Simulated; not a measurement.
# Preparing MnSO4 (Cmcm) as a host crystal, part 5 of 5

Before any defect goes in: MnSO4 (Cmcm) at rest, and how it screens a charge.

Plane-wave PAW DFT, PBEsol+U; relaxation of the host's cell and atoms (the session's first sound run).

So far. Step 3 (Dielectric tensors of the host): The principal values of the electronic dielectric tensor are 2.91, 2.97 and 2.98. The principal values of the static dielectric tensor are 6.69, 7.64 and 13.11.

### 7. Defect free supercell at the zone centre

Level of this step: plane-wave PAW DFT, PBEsol+U; single point of the defect-free host, a test of the k-point sampling.

The supercell is run at the zone centre, to see how far that sampling misses the dense mesh.

System of this step: MnSO4 (Cmcm). The cell holds 48 atoms: 8 Mn, 8 S and 32 O. Its edges and angles: a = 10.614 Å, b = 8.640 Å, c = 9.683 Å, α = 70.5°, β = 50.1°, γ = 59.3°.

Input file pristine.sampling_gamma/input.yaml:

```yaml
crystal:
  lattice:
    - [0.0, 8.1165369053, 6.8390389392]
    - [5.2800318478, -1.881e-07, 6.8390391632]
    - [5.2800318478, 8.1165370934, -2.239e-07]
  atoms:
    - { symbol: Mn, position: [0.0, 0.0, 0.0], spin: 5.0 }
    - { symbol: Mn, position: [0.0, 0.0, 0.5], spin: 5.0 }
    - { symbol: Mn, position: [0.5, 0.5, 0.0], spin: 5.0 }
    - { symbol: Mn, position: [0.5, 0.5, 0.5], spin: 5.0 }
    - { symbol: Mn, position: [0.25, 0.25, 0.25], spin: -5.0 }
    - { symbol: Mn, position: [0.25, 0.25, 0.75], spin: -5.0 }
    - { symbol: Mn, position: [0.75, 0.75, 0.25], spin: -5.0 }
    - { symbol: Mn, position: [0.75, 0.75, 0.75], spin: -5.0 }
    - { symbol: S, position: [0.0511387488, 0.6988612496, 0.3011387504] }
    - { symbol: S, position: [0.0511387488, 0.6988612496, 0.8011387504] }
    - { symbol: S, position: [0.5511387488, 0.1988612496, 0.3011387504] }
    - { symbol: S, position: [0.5511387488, 0.1988612496, 0.8011387504] }
    - { symbol: S, position: [0.4488612512, 0.8011387504, 0.1988612496] }
    - { symbol: S, position: [0.4488612512, 0.8011387504, 0.6988612496] }
    - { symbol: S, position: [0.9488612512, 0.3011387504, 0.1988612496] }
    - { symbol: S, position: [0.9488612512, 0.3011387504, 0.6988612496] }
    - { symbol: O, position: [0.0101486297, 0.2398513668, 0.0286231505] }
    - { symbol: O, position: [0.0101486297, 0.2398513668, 0.5286231505] }
    - { symbol: O, position: [0.5101486297, 0.7398513668, 0.0286231505] }
    - { symbol: O, position: [0.5101486297, 0.7398513668, 0.5286231505] }
    - { symbol: O, position: [0.4898513703, 0.2601486332, 0.4713768495] }
    - { symbol: O, position: [0.4898513703, 0.2601486332, 0.9713768495] }
    - { symbol: O, position: [0.9898513703, 0.7601486332, 0.4713768495] }
    - { symbol: O, position: [0.9898513703, 0.7601486332, 0.9713768495] }
    - { symbol: O, position: [0.2213768531, 0.5286231505, 0.2398513668] }
    - { symbol: O, position: [0.2213768531, 0.5286231505, 0.7398513668] }
    - { symbol: O, position: [0.7213768531, 0.0286231505, 0.2398513668] }
    - { symbol: O, position: [0.7213768531, 0.0286231505, 0.7398513668] }
    - { symbol: O, position: [0.2786231469, 0.9713768495, 0.2601486332] }
    - { symbol: O, position: [0.2786231469, 0.9713768495, 0.7601486332] }
    - { symbol: O, position: [0.7786231469, 0.4713768495, 0.2601486332] }
    - { symbol: O, position: [0.7786231469, 0.4713768495, 0.7601486332] }
    - { symbol: O, position: [0.0882007512, 0.3417447592, 0.1582552408] }
    - { symbol: O, position: [0.0882007512, 0.3417447592, 0.6582552408] }
    - { symbol: O, position: [0.5882007512, 0.8417447592, 0.1582552408] }
    - { symbol: O, position: [0.5882007512, 0.8417447592, 0.6582552408] }
    - { symbol: O, position: [0.0917447479, 0.8382007453, 0.1617992547] }
    - { symbol: O, position: [0.0917447479, 0.8382007453, 0.6617992547] }
    - { symbol: O, position: [0.5917447479, 0.3382007453, 0.1617992547] }
    - { symbol: O, position: [0.5917447479, 0.3382007453, 0.6617992547] }
    - { symbol: O, position: [0.4117992488, 0.1582552408, 0.3417447592] }
    - { symbol: O, position: [0.4117992488, 0.1582552408, 0.8417447592] }
    - { symbol: O, position: [0.9117992488, 0.6582552408, 0.3417447592] }
    - { symbol: O, position: [0.9117992488, 0.6582552408, 0.8417447592] }
    - { symbol: O, position: [0.4082552521, 0.6617992547, 0.3382007453] }
    - { symbol: O, position: [0.4082552521, 0.6617992547, 0.8382007453] }
    - { symbol: O, position: [0.9082552521, 0.1617992547, 0.3382007453] }
    - { symbol: O, position: [0.9082552521, 0.1617992547, 0.8382007453] }
magnetization:
  spin_polarized: true
  initial_magnetization: 0
  spin_locking: { lock_magnetization: hard }
basis:
  ecutwfc: 420
  xc_grid: 2
hamiltonian:
  xc: pbesol
  hubbard: { sites: [{ species: Mn, l: d, u_eff: 4.0 }] }
kpoints:
  mp_grid: { grid: [1, 1, 1] }
scf:
  occupations: { method: fermi_dirac, width: 0.01 }
  max_iter: 100
  lower_state_search: "off"
checkpoint:
  write: "../pristine.sampling_gamma.run"
  compress: false
  write_wavefunctions: false
  write_every: 100000
```

Launch:

```console
> dft run input.yaml --threads 8 --pin off --max-ram 17899MiB --backend cpu --events-out ev --progress --plain --runs-dir out
```

Numbers of over 12 decimals in the logs are rounded to 6 here.

What it wrote:

```text
[...]
Crystal: 48 atoms, lattice volume = 586.182 Å³
Basis set: ecut = 420 eV, 11425 PW (Γ), exchange–correlation on 144×120×144 points (8 copies of the dense FFT grid, shifted against one another)
Bands: 228, of which v1, the nominal top of the filled ones, is band 180 counted from 1 (179 counted from 0)
Symmetry: 16 space group operations
[...]
k-points: 1
[...]
Starting moments: Σ|m| = 40 μB on 8 of 48 sites
[...]
SCF iter   1: F=—  HF=-56030.504759 eV  |F-HF|=—  |Δ(HF+E_count)|=         —  Δρ=2.22e-1 (↑2.22e-1 ↓2.22e-1)  dr2=1.08e3  dr2_m=7.27e1  M=-0.000 μB ∫|m|=17.433 μB  β_m=0.30  ethr=3.10e-3  ⟨swp⟩=5.0  Hψ=1764  notcnv=0  defer=38
[...]
SCF iter  13: F=-55960.245826 eV  HF=-55960.245826 eV  |F-HF|=1.66e-8  |Δ(HF+E_count)|=   1.81e-7  Δρ=1.83e-6 (↑1.83e-6 ↓1.82e-6)  dr2=5.07e-8  dr2_m=3.35e-9  M=0.000 μB ∫|m|=39.201 μB  ethr=2.78e-11  ⟨swp⟩=3.0  Hψ=1173  notcnv=0
SCF 1 converged in 13 iterations: F = -55960.245826 eV  dr2 = 5.07e-8
[...]
SCF converged after 13 iterations
[...]
Magnetization: 0.0000 μB (180.0000 up, 180.0000 down)
Absolute magnetization: 39.2090 μB (∫|ρ↑−ρ↓|, with the PAW one-centre terms)
[...]
Per-site moments (μB) at R_I (Å): [(4.206052, 0.871585), (4.206052, 0.871585), (4.206052, 0.871585), [... 45 left out ...]
Free energy (F): -55960.245826 eV
[...]
Internal energy: -55960.245826 eV  (E = F + TS)
E sigma→0 (E₀):  -55960.245826 eV
Fermi energy:    7.562449 (↑ 7.562465, ↓ 7.562434) eV
[...]
Occupation matrices written to <dir>
```

Elapsed: 5.3 s, on 8 threads of Arm Neoverse V2, shared host; peak memory 1.2 GiB.

This step gave:

```yaml
integral_of_the_absolute_spin_density: 39.21 μB
spin_contamination: 20.00
```

Site moment by element, in μB:

```csv
element,atoms,mean,spread (r.m.s.),least,largest
Mn,8,0.00,4.21,-4.21,4.21
S,8,0.00,0.00,0.00,0.00
O,32,0.00,0.00,-0.01,0.01
```

The atoms farthest from the mean of their element:

```csv
atom,"x, y, z (Å)",site moment (μB)
Mn7,"5.28, 8.12, 10.26",-4.21
Mn6,"5.28, 8.12, 3.42",-4.21
Mn2,"2.64, 4.06, 0.00",4.21
Mn3,"2.64, 4.06, 6.84",4.21
Mn5,"2.64, 4.06, 3.42",-4.21
Mn1,"0.00, 0.00, 0.00",4.21
Mn4,"5.28, 8.12, 6.84",4.21
Mn8,"7.92, 12.17, 10.26",-4.21
```

### 8. Summary of results

* primitive cell vectors, lengths: 4.841, 4.841, 6.839 Å
* electronic dielectric constant: principal values (2.91, 2.97, 2.98)
* static dielectric constant: principal values (6.69, 7.64, 13.11)
* supercell relaxed in its symmetry less the displaced and relaxed one: 0.000 eV
* energy an atom at the zone centre alone less that on the dense mesh: 0.006 eV

In words: Step 5: The energy fell by 2.907 eV from the randomly displaced start; against the sites as typed, O25 ends farthest off, by 0.01 Å, once the mean shift is taken out. The displaced cell ends within 0.01 eV of the symmetric one relaxed in its symmetry, so no lower structure shows in this supercell. The k-mesh can miss the band edges, so this gap is an upper bound at this level. All at zero temperature.

[Logs are printed without paths, hosts, clocks, repeated set-up lines and the standing remarks that a program may print on its own settings, such as how far it seeks lower states.]

[Hosts, paths, dates, database ids (printed as entryN), source tags and the programs' standing remarks are cut or masked in the printed files.]

[Runs of the host that timed out are not shown.]

[For some hosts the program warned that the k-mesh of the response run may be too coarse for force constants and the static dielectric constant; such warnings are not always shown.]
